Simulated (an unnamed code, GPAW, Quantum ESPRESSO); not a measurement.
# Bands by layer and vacuum level of bilayer T-TaS2, part 2 of 9

Aim: the bands that angle-resolved photoemission would see on bilayer T-TaS2, and the vacuum level. The plain 1×1 cell leaves out the charge-density wave that the real sheet forms.

unnamed code, Quantum ESPRESSO 7.5 and GPAW 26.7.0; DFT, PBEsol, plane-wave PAW, default files, scalar-relativistic (the session's first sound run).

So far, work function, upper face (eV): step 3 (relaxation) 5.15.

## (4) Layer-resolved bands, DOS and potential

The main run: bands along the zone's path, each state's share in the top and middle regions, the DOS and the planar potential.

The input, input.yaml:

```yaml
crystal:
  lattice:
    - [3.2894639842, -3.0e-10, 0.0]
    - [-1.6447319919, 2.8487593753, 0.0]
    - [0.0, 0.0, 24.3797108301]
  atoms:
    - { symbol: S, position: [0.3333333333, 0.6666666667, 0.6824380713] }
    - { symbol: Ta, position: [0.6666666667, 0.3333333333, 0.6189018853] }
    - { symbol: S, position: [0.0, 0.0, 0.555673809] }
    - { symbol: S, position: [0.6666666667, 0.3333333333, 0.444326191] }
    - { symbol: Ta, position: [0.0, 0.0, 0.3810981147] }
    - { symbol: S, position: [0.3333333333, 0.6666666667, 0.3175619287] }
kpoints:
  mp_grid: { grid: [12, 12, 1] }
scf:
  occupations: { method: fermi_dirac, width: 0.05 }
  n_extra_bands: 8
hamiltonian:
  xc: pbesol
  pseudopotentials: { kind: paw }
output:
  forces: true
  write_potential: true
  volumetric_format: []
  efg: { contact_densities: true }
  dos:
    projected: true
    de: 0.05
    e_range: [-30, 12]
    method: { smearing: { sigma: 0.15, scheme: gaussian } }
  eigenstates:
    kpoints:
      - [0.33333333, 0.33333333, 0.0]
      - [0.31666667, 0.31666667, 0.0]
      - [0.3, 0.3, 0.0]
      - [0.28333333, 0.28333333, 0.0]
      - [0.26666667, 0.26666667, 0.0]
      - [0.25, 0.25, 0.0]
      # [... 40 more points ...]
      - [0.36666667, 0.26666667, 0.0]
      - [0.35, 0.3, 0.0]
    e_range: [-8.0, 4.0]
    unfold:
      supercell_matrix: [[1, 0, 0], [0, 1, 0], [0, 0, 1]]
      layers:
        axis: 3
        edges: [0.153491, 0.412712, 0.412812, 0.587187, 0.587287, 0.846509]
```

Command:

```
$ dft run input.yaml --threads 8 --pin off --max-ram 14336MiB --backend cpu --events-out ev --progress --plain --runs-dir out
```

Numbers of over 12 decimals in the logs are rounded to 6 here.

The program printed:

```text
[...]
Ta: output.efg is read without spin–orbit coupling, which moves field gradients at and beside such atoms by some per cent and up to a factor of two; PAW files take it under magnetization.noncollinear and magnetization.spin_orbit
[...]
Crystal: 6 atoms, lattice volume = 228.460 Å³
Basis set: ecut = 420 eV, 4533 PW (Γ), exchange–correlation on 48×48×360 points (8 copies of the dense FFT grid, shifted against one another)
Bands: 33, of which v1, the nominal top of the filled ones, is band 25 counted from 1 (24 counted from 0)
Symmetry: 12 space group operations
[...]
k-points: 19 of 144
[...]
SCF iter   1: F=—  HF=-23159.056380 eV  |F-HF|=—  |Δ(HF+E_count)|=         —  Δρ=4.45e-3  dr2=8.85e-2  ethr=1.77e-3  ⟨swp⟩=8.4  Hψ=3390  notcnv=0  defer=11
[...]
SCF iter   6: F=-23159.040422 eV  HF=-23159.040421 eV  |F-HF|=1.10e-7  |Δ(HF+E_count)|=   6.72e-7  Δρ=4.69e-6  dr2=2.73e-8  ethr=2.00e-10  ⟨swp⟩=18.6  Hψ=6022  notcnv=0
SCF 1 converged in 6 iterations: F = -23159.040422 eV  dr2 = 2.73e-8
[...]
NSCF: frozen V_eff on 48 k-points
WARN: The input density's exchange-correlation potential varies sharply where the density is thin. Do not read a vacuum level from v_tot or v_xc, or from such a field of the output density. On a cell that repeats whose density bears no net charge and no dipole along the vacuum's axis use v_es (v_loc + v_h of the components); under efield.dipole_correction with no amplitude use v_es + v_field, which holds any external [...]
SCF converged after 6 iterations
Free energy (F): -23159.040422 eV
[...]
Internal energy: -23159.018565 eV  (E = F + TS)
E sigma→0 (E₀):  -23159.029493 eV
Entropy (-TS):   -0.021857 eV (-3.643 meV/atom)
Fermi energy:    2.662405 eV
[...]
--- Forces (eV/Å), atoms counted from 1 ---
  atom   1  S     -0.00000000    -0.00000000     0.07118078
  atom   2  Ta    -0.00000000    -0.00000000     0.09083408
  atom   3  S     -0.00000000     0.00000000     0.04011631
  atom   4  S      0.00000000    -0.00000000    -0.04011631
  atom   5  Ta     0.00000000     0.00000000    -0.09083408
  atom   6  S      0.00000000     0.00000000    -0.07118078
  max |Σ_I F_I| component: 1.39e-17 eV/Å
--- PAW observables at the nuclei: V_zz in 10²¹ V/m², potentials from the cell's mean, atoms counted from 1 ---
  atom   1  S  V_zz =    -1.538865   η = 0.0000   by run symmetry: allowed
            electrostatic potential = -1628.547718 V   contact ρ = 19702.696714 e/Å³
  atom   2  Ta V_zz =   -17.687340   η = 0.0000   by run symmetry: allowed
            electrostatic potential = -14479.364692 V   contact ρ = 8144162.123100 e/Å³
  atom   3  S  V_zz =    -0.388045   η = 0.0000   by run symmetry: allowed
            electrostatic potential = -1628.461910 V   contact ρ = 19702.966205 e/Å³
  atom   4  S  V_zz =    -0.388045   η = 0.0000   by run symmetry: allowed
            electrostatic potential = -1628.461910 V   contact ρ = 19702.966205 e/Å³
  atom   5  Ta V_zz =   -17.687340   η = 0.0000   by run symmetry: allowed
            electrostatic potential = -14479.364692 V   contact ρ = 8144162.123100 e/Å³
  atom   6  S  V_zz =    -1.538865   η = 0.0000   by run symmetry: allowed
            electrostatic potential = -1628.547718 V   contact ρ = 19702.696714 e/Å³
--- Band table (eV; the first three rows and the last of 19) ---
  k-point 0: bands = [... 21 lower, 2.1035, 2.2244, 2.2244, 2.8079, 2.8877, 2.8877, 2.9105, 2.9105, ... 4 higher]
  k-point 1: bands = [... 21 lower, 1.3402, 1.6388, 1.7530, 2.7658, 2.9609, 3.3180, 3.3532, 3.4263, ... 4 higher]
  k-point 2: bands = [... 21 lower, 1.0175, 1.0761, 1.1950, 2.4750, 2.6735, 3.7428, 3.9660, 4.0694, ... 4 higher]
  k-point 18: bands = [... 21 lower, -0.9225, -0.4531, -0.4531, 4.0387, 4.2852, 4.2852, 4.4255, 4.4255, ... 4 higher]
```

Elapsed: 7.3 s, on 8 threads of Arm Neoverse N1, shared host; peak memory 0.92 GiB.

Numbers from this step:

| Item | Value |
| --- | --- |
| free energy | -23159.0404 eV |
| energy at zero smearing | -23159.0295 eV |
| zero of energy | Fermi level |
| share of occupied states in no projected shell | 0.0117 of the occupied states in the window |
| DOS at the Fermi level | 2.707 states/eV/cell |

A(k,E), total over k along the path and E. Zero: Fermi level.

Ten even steps from '0' (0.0 eV⁻¹) to '9' (6.5 eV⁻¹), each cell a mean:
```
012333333320001332100024322100
014445200000000000002454444100
131001220000000000146411134631
720000023100000025641000000267
664221112320002464200000000026
024653344564336520000000000121
000124444469995210000000001200
000000111113532332100000022000
000000000016772112322111220000
000000001263125421123343200000
000001244652124456444444200000
000123224511111433442111321000
222221345221012231123444464222
544436642223432254322211135555
655664133347775324335655555556
235543432331013322422333333432
243225533200000133343233333342
964455332100000123343222233459
344432221122122112233100000243
000000001211111110002310013310
000000000011211000000133331000
000000000000000000000000000000
```
Columns: k along the path (Å⁻¹) from 0 to 3.01; rows upwards: E (eV) from -7.7 to 3.7.

A(k,E), top over k along the path and E. Zero: Fermi level.

Values in eV⁻¹, 12 rows by 16 columns, each cell a mean:
```
0.17 0.97 1.17 0.73 0.51 0.35 0.03 0.18 0.48 0.33 0.14 0.72 1.25 1.06 0.58 0.12
0.79 0.30 0.20 0.61 0.42 0.09 0.04 0.06 0.15 0.64 1.27 0.92 0.40 0.67 1.24 0.98
1.44 1.09 0.56 0.45 0.79 0.70 0.24 0.48 1.16 0.87 0.24 0.07 0.05 0.06 0.18 1.20
0.12 0.38 0.91 1.00 0.97 1.36 1.88 1.59 0.64 0.16 0.07 0.05 0.04 0.13 0.55 0.18
0.04 0.05 0.08 0.13 0.17 0.40 1.13 0.80 0.43 0.65 0.50 0.32 0.27 0.53 0.14 0.04
0.04 0.05 0.11 0.37 0.67 1.06 0.39 0.77 0.96 0.78 0.72 0.87 0.88 0.18 0.06 0.04
0.20 0.34 0.54 0.57 0.93 0.53 0.26 0.36 0.69 0.53 0.70 0.61 0.66 0.85 0.36 0.20
1.29 1.12 1.07 0.97 0.77 0.78 1.31 0.98 0.82 0.87 0.69 0.80 0.64 0.77 1.12 1.25
0.63 1.01 0.87 0.84 0.62 0.66 0.35 0.55 0.62 0.75 0.82 0.77 0.90 0.92 1.02 0.68
1.32 0.85 1.07 0.99 0.67 0.27 0.12 0.17 0.47 0.75 0.76 0.53 0.50 0.54 0.65 1.27
0.27 0.42 0.18 0.16 0.31 0.42 0.42 0.43 0.36 0.28 0.38 0.48 0.21 0.31 0.51 0.30
0.04 0.04 0.03 0.03 0.04 0.11 0.22 0.17 0.06 0.03 0.04 0.16 0.42 0.31 0.08 0.04
```
Columns: k along the path (Å⁻¹) from 0 to 3.01; rows upwards: E (eV) from -7.7 to 3.7.

A(k,E), middle over k along the path and E. Zero: Fermi level.

Values in eV⁻¹, 12 rows by 16 columns, each cell a mean:
```
0.11 0.39 0.51 0.48 0.41 0.29 0.03 0.15 0.38 0.23 0.07 0.23 0.30 0.35 0.32 0.08
0.33 0.12 0.09 0.27 0.25 0.07 0.04 0.05 0.11 0.34 0.52 0.25 0.06 0.15 0.44 0.41
0.73 0.64 0.36 0.32 0.53 0.55 0.25 0.43 0.79 0.51 0.12 0.03 0.02 0.03 0.10 0.60
0.07 0.25 0.58 0.64 0.67 0.93 1.16 1.03 0.45 0.12 0.05 0.04 0.03 0.10 0.38 0.11
0.03 0.04 0.06 0.10 0.14 0.42 1.53 0.97 0.34 0.47 0.40 0.28 0.25 0.45 0.11 0.03
0.04 0.06 0.14 0.50 0.80 1.25 0.43 0.92 1.07 0.88 0.75 0.93 0.96 0.19 0.06 0.05
0.32 0.51 0.71 0.68 1.06 0.63 0.26 0.38 0.89 0.70 0.93 0.75 0.81 1.00 0.52 0.33
1.13 1.01 1.10 1.13 0.86 0.65 1.06 0.80 0.79 0.97 0.79 0.94 0.75 1.02 1.20 1.10
0.81 1.31 0.98 0.83 0.57 0.52 0.27 0.42 0.51 0.71 0.63 0.63 0.77 0.76 1.10 0.85
1.76 0.89 1.19 0.89 0.38 0.15 0.08 0.10 0.27 0.57 0.92 0.74 0.78 0.81 0.84 1.70
0.51 0.75 0.33 0.27 0.39 0.35 0.28 0.32 0.38 0.39 0.49 0.59 0.26 0.40 0.76 0.54
0.05 0.05 0.04 0.03 0.04 0.12 0.24 0.19 0.06 0.04 0.04 0.22 0.56 0.44 0.12 0.05
```
Columns: k along the path (Å⁻¹) from 0 to 3.01; rows upwards: E (eV) from -7.7 to 3.7.

Peaks of A(k,E) at the labelled points: for each region the eleven nearest the zero at most, each over 6 % of that point's highest, and the highest may be left out; weight and spread sum the levels within three half widths or 0.3 eV, so near peaks share levels. Peaks of the spectral function, the first 40 of 72 rows:

```
point  weight on  E (eV)  A (1/eV)  weight near the peak  rms spread of levels (eV)
    K      total    -5.6     7.692                     6                       0.16
    K      total   -5.34     7.222                     6                       0.16
    K      total   -4.04     4.931                     3                      0.211
    K      total    -3.6     5.124                     4                      0.226
    K      total   -3.12     4.808                     2                          0
    K      total    1.72     8.043                     6                      0.168
    K        top   -5.34     2.643                 1.751                       0.14
    K        top   -4.04     1.432                 1.032                      0.223
    K        top    -3.6     2.288                 1.519                      0.217
    K        top   -3.12     1.183                 0.444                          0
    K        top    1.72     3.344                 2.426                      0.161
    K     middle   -5.62     3.954                 2.496                      0.175
    K     middle   -5.26     2.097                 2.496                      0.175
    K     middle   -4.04     2.064                 0.934                      0.069
    K     middle   -3.12     2.439                 1.111                          0
    K     middle     1.7     1.355                 1.145                      0.192
    Γ      total    -6.9     2.218                     1                          0
    Γ      total   -6.06     2.238                     1                          0
    Γ      total    -3.7     8.691                     5                       0.17
    Γ      total    -3.3     3.202                     5                       0.17
    Γ      total   -1.96     2.362                     1                          0
    Γ      total    -0.5     7.827                     4                       0.06
    Γ      total    0.22     10.58                     5                      0.038
    Γ      total    0.76      3.01                     1                          0
    Γ        top    -6.9     0.719                 0.321                          0
    Γ        top   -6.06     0.886                 0.399                          0
    Γ        top    -3.7     3.167                 1.781                      0.163
    Γ        top    -3.3     1.067                 1.781                      0.163
    Γ        top   -1.96     0.791                 0.335                          0
    Γ        top   -0.48     2.181                  1.08                       0.06
    Γ        top    0.22     4.282                  2.05                      0.036
    Γ        top    0.74     0.949                 0.282                          0
    Γ     middle    -6.9     0.779                 0.357                          0
    Γ     middle   -6.06     0.465                 0.201                          0
    Γ     middle    -3.7      2.35                 1.436                      0.186
    Γ     middle    -3.3     1.065                 1.436                      0.186
    Γ     middle   -1.96     0.778                 0.328                          0
    Γ     middle    -0.5     3.468                 1.839                       0.06
    Γ     middle    0.22     2.003                 0.896                      0.043
    Γ     middle    0.76      1.11                 0.435                          0
```

The DOS has structure finer than the step of the table below, so its rows give means over 0.5 eV, whole bins alone (the curve runs from -16.8 to 3.48 eV). Peaks (eV: height): total -13.12: 8.06, -5.22: 6.09, -3.62: 8.07, -2.62: 6.21; S 3p -5.22: 4.19, -4.62: 3.69, -3.73: 4.82, -2.62: 5.06; Ta 5d -3.62: 2.88, 1.77: 2.55, 2.58: 3.22, 3.17: 3.89; S 3s -13.12: 6.32; Ta 6p* -5.22: 0.149, -4.62: 0.124, -2.62: 0.158, 1.77: 0.133.

* holds the states left over by the projection beside any projected weight of its own. The DOS by E, zero at the Fermi level; means over each step; values in states/eV/cell:

```
E (eV)    total     S 3p    Ta 5d    S 3s   Ta 6p*    Ta 6s
 -16.0        0        0        0       0        0        0
 -15.5  0.00110   1.2e-5        0  6.2e-4   7.7e-7   4.7e-4
 -15.0    0.299  0.00565   4.0e-4   0.171   6.6e-4    0.120
 -14.5    0.964   0.0315  0.00538   0.581  0.00518    0.341
 -14.0     1.24   0.0515   0.0335   0.820   0.0112    0.318
 -13.5     3.90    0.104    0.501    2.95   0.0329    0.299
 -13.0     6.80    0.132     1.01    5.40   0.0622    0.175
 -12.5     2.78   0.0522    0.206    2.44   0.0358   0.0398
 -12.0   0.0197   4.1e-4   5.4e-4  0.0183   2.9e-4   9.4e-5
 -11.5        0        0        0       0        0        0
 -11.0        0        0        0       0        0        0
 -10.5        0        0        0       0        0        0
 -10.0        0        0        0       0        0        0
  -9.5        0        0        0       0        0        0
  -9.0        0        0        0       0        0        0
  -8.5        0        0        0       0        0        0
  -8.0        0        0        0       0        0        0
  -7.5  0.00714  0.00413  0.00195  5.4e-5   6.9e-5   9.4e-4
  -7.0    0.775    0.449    0.210  0.0199  0.00803   0.0886
  -6.5     2.02     1.19    0.527  0.0728   0.0239    0.205
  -6.0     3.19     1.95    0.815   0.137   0.0408    0.250
  -5.5     4.75     3.15     1.13   0.193   0.0919    0.188
  -5.0     4.68     3.26     1.08   0.130    0.112    0.102
  -4.5     4.41     2.83     1.27   0.150   0.0929   0.0769
  -4.0     6.63     4.19     2.00   0.251    0.115   0.0719
  -3.5     6.63     4.12     2.13   0.215    0.124   0.0463
  -3.0     3.98     3.04    0.646   0.151    0.110   0.0337
  -2.5     5.17     4.15    0.705   0.143    0.130   0.0399
  -2.0     3.39     2.85    0.396  0.0529   0.0795  0.00857
  -1.5     2.07     1.54    0.456  0.0245   0.0458  0.00539
  -1.0     1.21    0.532    0.617  0.0230   0.0305   0.0104
  -0.5     1.96    0.768     1.09  0.0258   0.0564   0.0119
   0.0     2.72    0.804     1.79  0.0264   0.0906   0.0129
   0.5     2.24    0.685     1.46  0.0129   0.0691   0.0107
   1.0     3.02     1.07     1.81  0.0138   0.0970   0.0205
   1.5     2.85    0.880     1.82  0.0128    0.102   0.0345
   2.0     2.82    0.692     1.98  0.0146   0.0987   0.0395
   2.5     3.15    0.452     2.51  0.0125    0.103   0.0759
   3.0     3.61    0.438     2.83  0.0203    0.155    0.168
```

This run's widths, added to any smearing of the DOS itself: Gaussian 0.6 eV, Lorentzian 0.1 eV plus 0.03 an eV of depth. Intensity against binding energy, zero at the Fermi level; values in % of the maximum within 13 eV:

```
binding energy (eV)  21.2 eV  40.8 eV  1486.7 eV  5950 eV
               -1.0     1.05     1.10      0.991    0.805
               -0.5     3.99     4.33       3.53     3.03
                0.0     26.9     29.6       23.2     20.4
                0.5     40.5     44.0       35.0     30.2
                1.0     29.3     30.8       25.5     21.1
                1.5     29.4     27.2       25.7     17.8
                2.0     38.5     32.7       34.2     21.1
                2.5     50.6     43.7       45.9     29.3
                3.0     57.0     52.4       52.1     36.3
                3.5     91.0     90.2       81.9     62.6
                4.0     91.6     91.5       82.7     63.7
                4.5     68.2     67.2       61.9     47.3
                5.0     63.7     61.3       58.0     43.4
                5.5     57.2     55.1       53.1     40.6
                6.0     41.2     40.2       39.1     31.3
                6.5     27.4     27.0       26.2     21.5
                7.0     13.1     13.0       12.6     10.5
                7.5     3.84     3.96       4.02     3.36
                8.0     1.62     1.81       2.04     1.74
                8.5     1.02     1.28       1.61     1.41
                9.0    0.730     1.08       1.52     1.38
                9.5    0.558     1.02       1.62     1.51
               10.0    0.444     1.09       1.91     1.84
               10.5    0.363     1.31       2.52     2.46
               11.0    0.304     1.82       3.78     3.74
               11.5        -     3.18       7.03     7.01
               12.0        -     8.47       19.8     19.8
               12.5        -     26.9       61.8     61.7
               13.0        -     46.8        101      101
               13.5        -     34.6       75.9     77.0
               14.0        -     14.3       35.8     37.6
               14.5        -     6.64       19.1     20.9
               15.0        -     3.31       9.64     10.7
               15.5        -     1.62       4.26     4.60
               16.0        -    0.979       2.35     2.47
               16.5        -    0.688       1.57     1.63
```

Maxima picked by a test of local sharpness, so broad peaks and shoulders can be missing; peaks within 0.45 eV of a curve's cut are left out. Valence peaks, by row:

```
photon energy (eV)  binding energy (eV)  height (% of the maximum within 13 eV)  main shell  its share (%)
              21.2                 3.75                                     100       Ta 5d          69.82
              21.2                  0.4                                   41.21       Ta 5d          86.83
              40.8                 13.1                                    47.5       Ta 5d          51.39
              40.8                 3.75                                     100       Ta 5d          81.14
              40.8                  0.4                                   44.89       Ta 5d          92.64
              1487                13.05                                   102.1        S 3s           81.1
              1487                 3.75                                   89.85       Ta 5d          65.67
              1487                  0.4                                   35.55       Ta 5d          85.06
              5950                13.05                                   102.2        S 3s          81.02
              5950                 3.75                                   69.34       Ta 5d          80.01
              5950                  0.4                                   30.82       Ta 5d          92.27
```

[end of part 2 of 9]

[Logs are printed without paths, hosts, clocks, repeated set-up lines and the standing remarks that a program may print on its own settings, such as how far it seeks lower states.]

[Hosts, paths, dates, database ids (printed as entryN), source tags and the programs' standing remarks are cut or masked in the printed files.]

[Maps of the electrostatic potential energy from the unnamed code leave out the sawtooth potential of an applied field or a dipole correction, so their vacuum need not be flat; work functions include it.]
